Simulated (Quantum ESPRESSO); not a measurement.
# Computing U for Fe in FeSb

Aim: a Hubbard U for Fe in FeSb from linear response.

Main program and level: Quantum ESPRESSO 7.5; functionals named at each step; plane waves, collinear spin, no spin–orbit coupling.

The database entry behind the starting cell differs from later determinations by our own check (0.1 to 0.3 % short, probably kX units), so it need not match the best structure at ambient conditions.

**1. The structure**

The structure is hexagonal, space group P6_3/mmc (No. 194). Conventional cell: a = 4.060 Å, b = 4.060 Å, c = 5.130 Å, α = 90.00°, β = 90.00°, γ = 120.00°. Fe has 2 Fe at 2.56 Å and 6 Sb at 2.67 Å nearest. Nearest to Sb lie 6 Fe at 2.67 Å. Farther neighbours are not listed.

**2. Choosing the state**

The response depends on the magnetic state, so a state is chosen first.

3 starts were run under PBE, Quantum ESPRESSO with GBRV potentials; the lowest per atom is taken, and its run is shown. Energies are taken at zero occupation width.

The input, pw.in:

```
&control
  calculation = 'scf'
  prefix = 'pw'
  outdir = './tmp/'
  pseudo_dir = './pseudo/'
  verbosity = 'low'
/
&system
  ibrav = 0
  nat = 4
  ntyp = 2
  ecutwfc = 45
  ecutrho = 360
  nbnd = 47
  occupations = 'smearing'
  smearing = 'fd'
  degauss = 0.00734986
  nspin = 2
  starting_magnetization(1) = 0.1750
/
&electrons
  conv_thr = 1.0e-08
  electron_maxstep = 120
  mixing_beta = 0.3
  mixing_mode = 'plain'
/
ATOMIC_SPECIES
  Fe 55.8450 Fe.upf
  Sb 121.7600 Sb.upf
CELL_PARAMETERS angstrom
  4.06000000 0.00000000 0.00000000
  -2.03000000 3.51606314 0.00000000
  0.00000000 0.00000000 5.13000000
ATOMIC_POSITIONS crystal
  Fe 0.00000000 0.00000000 0.00000000
  Fe 0.00000000 0.00000000 0.50000000
  Sb 0.33333333 0.66666667 0.25000000
  Sb 0.66666667 0.33333333 0.75000000
K_POINTS automatic
  10 10 7 0 0 0
```

Run with:

```sh
$ OMP_NUM_THREADS=1 mpirun -n 4 pw.x -nk 4 -in pw.in > pw.out
```

What it wrote:

```text
Program PWSCF v.7.5 starts
[...]
unit-cell volume          =     494.1931 (a.u.)^3
     number of atoms/cell      =            4
[...]
number of electrons       =        62.00
     number of Kohn-Sham states=           47
     kinetic-energy cutoff     =      45.0000  Ry
     charge density cutoff     =     360.0000  Ry
     scf convergence threshold =      1.0E-08
[...]
Exchange-correlation=  SLA  PW   PBX  PBC
[...]
atomic species   magnetization
[...]
24 Sym. Ops., with inversion, found (12 have fractional translation)
[...]
number of k points=    56  Fermi-Dirac smearing, width (Ry)=  0.0073
[...]
iteration #  1     ecut=    45.00 Ry     beta= 0.30
[...]
total energy              =    -868.84153648 Ry
     estimated scf accuracy    <       8.35467475 Ry
     total magnetization       =     3.55 Bohr mag/cell
     absolute magnetization    =     4.13 Bohr mag/cell
     iteration #  2     ecut=    45.00 Ry     beta= 0.30
[...]
total energy              =    -869.26537422 Ry
     estimated scf accuracy    <      11.29483655 Ry
     total magnetization       =     0.75 Bohr mag/cell
     absolute magnetization    =     1.38 Bohr mag/cell
     iteration #  3     ecut=    45.00 Ry     beta= 0.30
[...]
total energy              =    -870.46464466 Ry
     estimated scf accuracy    <       0.74168110 Ry
     total magnetization       =     3.66 Bohr mag/cell
     absolute magnetization    =     4.26 Bohr mag/cell
[...]
total energy              =    -870.58469954 Ry
[...]
iteration # 15     ecut=    45.00 Ry     beta= 0.30
[...]
total energy              =    -870.58469961 Ry
     estimated scf accuracy    <       0.00000003 Ry
     total magnetization       =     3.24 Bohr mag/cell
     absolute magnetization    =     3.90 Bohr mag/cell
     iteration # 16     ecut=    45.00 Ry     beta= 0.30
[...]
Magnetic moment per site  (integrated on atomic sphere of radius R)
     atom   1 (R=0.261)  charge= 14.6282  magn=  1.7472
     atom   2 (R=0.261)  charge= 14.6282  magn=  1.7472
     atom   3 (R=0.271)  charge= 12.1517  magn= -0.0714
     atom   4 (R=0.271)  charge= 12.1517  magn= -0.0714
     End of self-consistent calculation
     Number of k-points >= 100: set verbosity='high' to print the bands.
     the Fermi energy is    14.3465 ev
!    total energy              =    -870.58469964 Ry
     estimated scf accuracy    <          7.5E-09 Ry
     smearing contrib. (-TS)   =      -0.01133383 Ry
     internal energy E=F+TS    =    -870.57336581 Ry
     The total energy is F=E-TS. E is the sum of the following terms:
     one-electron contribution =    -440.03495365 Ry
     hartree contribution      =     256.31622948 Ry
     xc contribution           =    -146.71460619 Ry
     ewald contribution        =    -540.14003544 Ry
     total magnetization       =     3.24 Bohr mag/cell
     absolute magnetization    =     3.90 Bohr mag/cell
     convergence has been achieved in  16 iterations
=------------------------------------------------------------------------------=
   JOB DONE.
=------------------------------------------------------------------------------=
```

The job ended after 86 s (4 MPI ranks of Arm Neoverse V2, shared host; peak memory 0.62 GiB).

```
                       start  atoms        final state  energy (meV an atom)
                 parallel ++      4      ferromagnetic                   0.0
              compensated +−      4  antiferromagnetic                  86.9
compensated q=(0,0,1/2) +−+−      8  antiferromagnetic                  28.4
```

Spin moment in the sphere by atom:

```
atom  spin moment in the sphere (μB)
 Fe1                            1.75
 Fe2                            1.75
 Sb3                           -0.07
 Sb4                           -0.07
```

**3. Reference state for the response (PBE, q = 0 alone, QE, GBRV)**

The response needs a tightly converged ground state with the Hubbard machinery on and a vanishing or chosen U.

The potential files are GBRV's for PBE; pw.x takes the functional from them.

pw.in: that of step 2 with these lines changed.

```diff
@@ -13,3 +13,3 @@
   ecutrho = 360
-  nbnd = 47
+  nbnd = 46
   occupations = 'smearing'
@@ -18,6 +18,6 @@
   nspin = 2
-  starting_magnetization(1) = 0.1750
+  starting_magnetization(1) = 0.1187
 /
 &electrons
-  conv_thr = 1.0e-08
+  conv_thr = 1.0e-11
   electron_maxstep = 120
@@ -39,2 +39,4 @@
 K_POINTS automatic
-  10 10 7 0 0 0
+  7 7 5 0 0 0
+HUBBARD {ortho-atomic}
+U Fe-3d 1e-08
```

What it wrote:

```text
[banner, memory and clock lines left out]
Program PWSCF v.7.5 starts
[...]
unit-cell volume          =     494.1931 (a.u.)^3
     number of atoms/cell      =            4
[...]
number of electrons       =        62.00
     number of Kohn-Sham states=           46
     kinetic-energy cutoff     =      45.0000  Ry
     charge density cutoff     =     360.0000  Ry
     scf convergence threshold =      1.0E-11
[...]
Exchange-correlation=  SLA  PW   PBX  PBC
[...]
Hubbard projectors: ortho-atomic
     Hubbard parameters of DFT+U (Dudarev formulation) in eV:
[...]
atomic species   magnetization
[...]
24 Sym. Ops., with inversion, found (12 have fractional translation)
[...]
number of k points=    24  Fermi-Dirac smearing, width (Ry)=  0.0073
[...]
Number of occupied Hubbard levels =   10.0000
     Atomic wfc used for Hubbard projectors are orthogonalized
[...]
iteration #  1     ecut=    45.00 Ry     beta= 0.30
[...]
Number of occupied Hubbard levels =   10.1353
     total energy              =    -868.73135364 Ry
     estimated scf accuracy    <       8.61101183 Ry
     total magnetization       =     2.37 Bohr mag/cell
     absolute magnetization    =     2.81 Bohr mag/cell
     iteration #  2     ecut=    45.00 Ry     beta= 0.30
[...]
total energy              =    -869.19339268 Ry
     estimated scf accuracy    <      12.54678258 Ry
[...]
-14.6888 -14.6888 -14.6728 -14.6574 -14.6368 -14.6368 -14.6146 -14.6146
   -14.6127 -14.6127   2.0190   6.3512   8.6953  10.4328  10.4328  11.2020
[...]
22.6246  22.6246  23.4080  24.3675  24.3675  24.5836
          k = 0.0000 0.0000 0.1583 (  2535 PWs)   bands (ev):
[...]
21.6480  21.6480  22.7669  24.6263  25.3308  25.7826
          k = 0.0000 0.0000 0.3166 (  2528 PWs)   bands (ev):
[...]
20.4994  20.4994  21.9478  22.2472  27.4967  27.4967
[...]
[... cut ...]
[...]
------ SPIN DOWN ----------
[...]
k = 0.2857 0.4949 0.1583 (  2519 PWs)   bands (ev):
[...]
23.2441  24.7183  25.8666  26.8073  28.3367  28.4329
          k = 0.2857 0.4949 0.3166 (  2507 PWs)   bands (ev):
[...]
12.8672  12.9103  13.5228  14.0251  14.1412  14.2066  14.6953  14.7871
    15.0730  15.1729  18.3001  19.0741  21.5491  21.6670  21.8971  22.4913
    22.8957  23.6316  24.2353  25.2483  25.7678  26.4842
     the Fermi energy is    14.3438 ev
!    total energy              =    -870.58480138 Ry
     estimated scf accuracy    <          4.1E-12 Ry
     smearing contrib. (-TS)   =      -0.01137610 Ry
     internal energy E=F+TS    =    -870.57342528 Ry
     The total energy is F=E-TS. E is the sum of the following terms:
     one-electron contribution =    -440.02922527 Ry
     hartree contribution      =     256.31269689 Ry
     xc contribution           =    -146.71686146 Ry
     ewald contribution        =    -540.14003544 Ry
     Hubbard energy            =       0.00000000 Ry
     total magnetization       =     3.28 Bohr mag/cell
     absolute magnetization    =     3.93 Bohr mag/cell
     convergence has been achieved in  19 iterations
```

The job ended after 49 s (4 MPI ranks; peak memory 0.59 GiB; 3.3 min of CPU time).

This step gave:

```
magnetization  : 3.28 μB
final state    : ferromagnetic
largest moment : 1.763 μB
```

**4. PBE, q = 0 alone, QE, GBRV**

The cheapest recipe shifts the site in the one cell. hp.x does this by perturbation theory on a saved ground state with a vanishing U.

The input, hp.in:

```
&inputhp
  prefix = 'pw'
  outdir = './tmp/'
  nq1 = 1, nq2 = 1, nq3 = 1
  conv_thr_chi = 1.0e-06
  iverbosity = 2
/
```

Run with:

```sh
$ OMP_NUM_THREADS=1 mpirun -n 4 hp.x -nk 4 -in hp.in > hp.out
```

What it wrote:

```text
[banner, memory and clock lines left out]
Program HP v.7.5 starts
[...]
Calculation of Hubbard parameters using the HP code based on DFPT
[...]
Exchange-correlation= PBE
[...]
unit-cell volume          =      494.1931 (a.u.)^3
     number of atoms/cell      =             4
[...]
Input Hubbard parameters (in eV):
[...]
The grid of q-points ( 1, 1, 1)  (  1 q-points ) :
[...]
Calculation for q #   1 = (   0.0000000   0.0000000   0.0000000 )
[...]
unit-cell volume          =     494.1931 (a.u.)^3
     number of atoms/cell      =            4
[...]
number of electrons       =        62.00
     number of Kohn-Sham states=           46
     kinetic-energy cutoff     =      45.0000  Ry
     charge density cutoff     =     360.0000  Ry
     Exchange-correlation= PBE
[...]
Hubbard projectors: ortho-atomic
     Hubbard parameters of DFT+U (Dudarev formulation) in eV:
[...]
atomic species   magnetization
[...]
12 Sym. Ops., with inversion, found
[...]
number of k points=    32  Fermi-Dirac smearing, width (Ry)=  0.0073
[...]
Number of occupied Hubbard levels =   13.3022
     Atomic wfc used for Hubbard projectors are orthogonalized
[...]
G cutoff =  536.7754  (  56909 G-vectors)     FFT grid: ( 48, 48, 60)
     G cutoff =  268.3877  (  20309 G-vectors)  smooth grid: ( 36, 36, 48)
[...]
Atomic wfc used for the projector on the Hubbard manifold are orthogonalized
[...]
atom #  1   q point #   1   iter #   1
[...]
chi:   1  -1.5279676306
      chi:   2   1.0552852812
[...]
atom #  1   q point #   1   iter #   2
[...]
chi:   1  13.5804096528   residue:   15.1083772834
      chi:   2 -13.1222736541   residue:   14.1775589353
[...]
atom #  1   q point #   1   iter #   3
[...]
chi:   1   0.0422859949   residue:   13.5381236579
      chi:   2   0.2889748173   residue:   13.4112484714
[...]
atom #  1   q point #   1   iter #   4
[...]
chi:   1  -0.2344882063   residue:    0.2767742012
      chi:   2  -0.0766280504   residue:    0.3656028677
[...]
atom #  1   q point #   1   iter #   5
[...]
atom #  1   q point #   1   iter #   6
[...]
atom #  1   q point #   1   iter #  22
[...]
atom #  1   q point #   1   iter #  23
[...]
chi:   2   0.0269851201   residue:    0.0000012712
[...]
atom #  1   q point #   1   iter #  24
[...]
chi:   1  -0.1613156942   residue:    0.0000000177
      chi:   2   0.0269854192   residue:    0.0000002991
[...]
CONVERGENCE HAS BEEN REACHED
[...]
q #   1 =  0.000000000   0.000000000   0.000000000
     Post-processing calculation of Hubbard parameters ...
[...]
```

Run time: 6.3 min. Hardware: 4 MPI ranks; peak memory 0.71 GiB.

Site by site:

```
               site  electrons  χ₀ (1/eV)  χ (1/eV)  U (eV)
Fe (site 1 of hp.x)      6.651     -1.528   -0.1613    5.13
Fe (site 2 of hp.x)      6.651     -1.528   -0.1613    5.13
```

For Fe the on-site elements alone give 1/χ₀ − 1/χ = 5.54 eV, and the program reports 5.13 eV from the full matrices.

U on Fe is 5.13 eV. All images of the site are shifted together here, so the value is not converged.

The response is measured on a state that is ferromagnetic, 1.8 μB.

**5. SCF at the computed U (PBE+U (5.13 eV, computed), QE, GBRV)**

A last run at the computed value shows what it does to the state.

pw.in: that of step 3 with these lines changed.

```diff
@@ -21,3 +21,3 @@
 &electrons
-  conv_thr = 1.0e-11
+  conv_thr = 1.0e-08
   electron_maxstep = 120
@@ -41,2 +41,2 @@
 HUBBARD {ortho-atomic}
-U Fe-3d 1e-08
+U Fe-3d 5.13
```

Run with:

```sh
$ OMP_NUM_THREADS=1 mpirun -n 4 pw.x -nk 4 -in pw.in > pw.out
```

What it wrote:

```text
[banner, memory and clock lines left out]
Program PWSCF v.7.5 starts
[...]
unit-cell volume          =     494.1931 (a.u.)^3
     number of atoms/cell      =            4
[...]
number of electrons       =        62.00
     number of Kohn-Sham states=           46
     kinetic-energy cutoff     =      45.0000  Ry
     charge density cutoff     =     360.0000  Ry
[...]
The total energy is F=E-TS. E is the sum of the following terms:
     one-electron contribution =    -439.54618639 Ry
     hartree contribution      =     256.47691074 Ry
     xc contribution           =    -147.16899603 Ry
     ewald contribution        =    -540.14003544 Ry
     Hubbard energy            =       0.28818169 Ry
     total magnetization       =     6.19 Bohr mag/cell
     absolute magnetization    =     6.90 Bohr mag/cell
     convergence has been achieved in  21 iterations
[key lines of the parts left out:]
!    total energy              =    -870.09363268 Ry
the Fermi energy is    15.1031 ev
```

Elapsed: 54 s, on 4 MPI ranks; peak memory 0.66 GiB; 3.6 min of CPU time.

This step gave:

```
magnetization  : 6.19 μB
final state    : ferromagnetic
largest moment : 3.155 μB
```

**6. Reference state for the response (PBE, q-mesh 2×2×1, QE, GBRV)**

The response needs a tightly converged ground state with the Hubbard machinery on and a vanishing or chosen U.

pw.in: that of step 5 with these lines changed.

```diff
@@ -21,3 +21,3 @@
 &electrons
-  conv_thr = 1.0e-08
+  conv_thr = 1.0e-11
   electron_maxstep = 120
@@ -39,4 +39,4 @@
 K_POINTS automatic
-  7 7 5 0 0 0
+  8 8 5 0 0 0
 HUBBARD {ortho-atomic}
-U Fe-3d 5.13
+U Fe-3d 1e-08
```

What it wrote:

```text
[banner, memory and clock lines left out]
Program PWSCF v.7.5 starts
[...]
unit-cell volume          =     494.1931 (a.u.)^3
     number of atoms/cell      =            4
[...]
number of electrons       =        62.00
     number of Kohn-Sham states=           46
     kinetic-energy cutoff     =      45.0000  Ry
     charge density cutoff     =     360.0000  Ry
[...]
The total energy is F=E-TS. E is the sum of the following terms:
     one-electron contribution =    -440.03035422 Ry
     hartree contribution      =     256.31233592 Ry
     xc contribution           =    -146.71510016 Ry
     ewald contribution        =    -540.14003544 Ry
     Hubbard energy            =       0.00000000 Ry
     total magnetization       =     3.26 Bohr mag/cell
     absolute magnetization    =     3.91 Bohr mag/cell
     convergence has been achieved in  19 iterations
[key lines of the parts left out:]
!    total energy              =    -870.58457780 Ry
the Fermi energy is    14.3435 ev
```

Wall time 60 s (4 MPI ranks); peak memory 0.56 GiB.

Numbers from this step:

* magnetization: 3.26 μB
* final state: ferromagnetic
* largest moment: 1.753 μB

(Continued in part 2 of 2.)

[Logs and program files are shortened in this print: banners, set-up blocks, solver, clock and traceback lines can be left out without a mark of their own.]

[Logs are printed without paths, hosts, clocks, repeated set-up lines and the standing remarks that a program may print on its own settings, such as how far it seeks lower states.]

[Hosts, paths, dates, database ids (printed as entryN), source tags and the programs' standing remarks are cut or masked in the printed files.]

[Where a cell is said to come from a database of computed structures, the database is the Materials Project.]
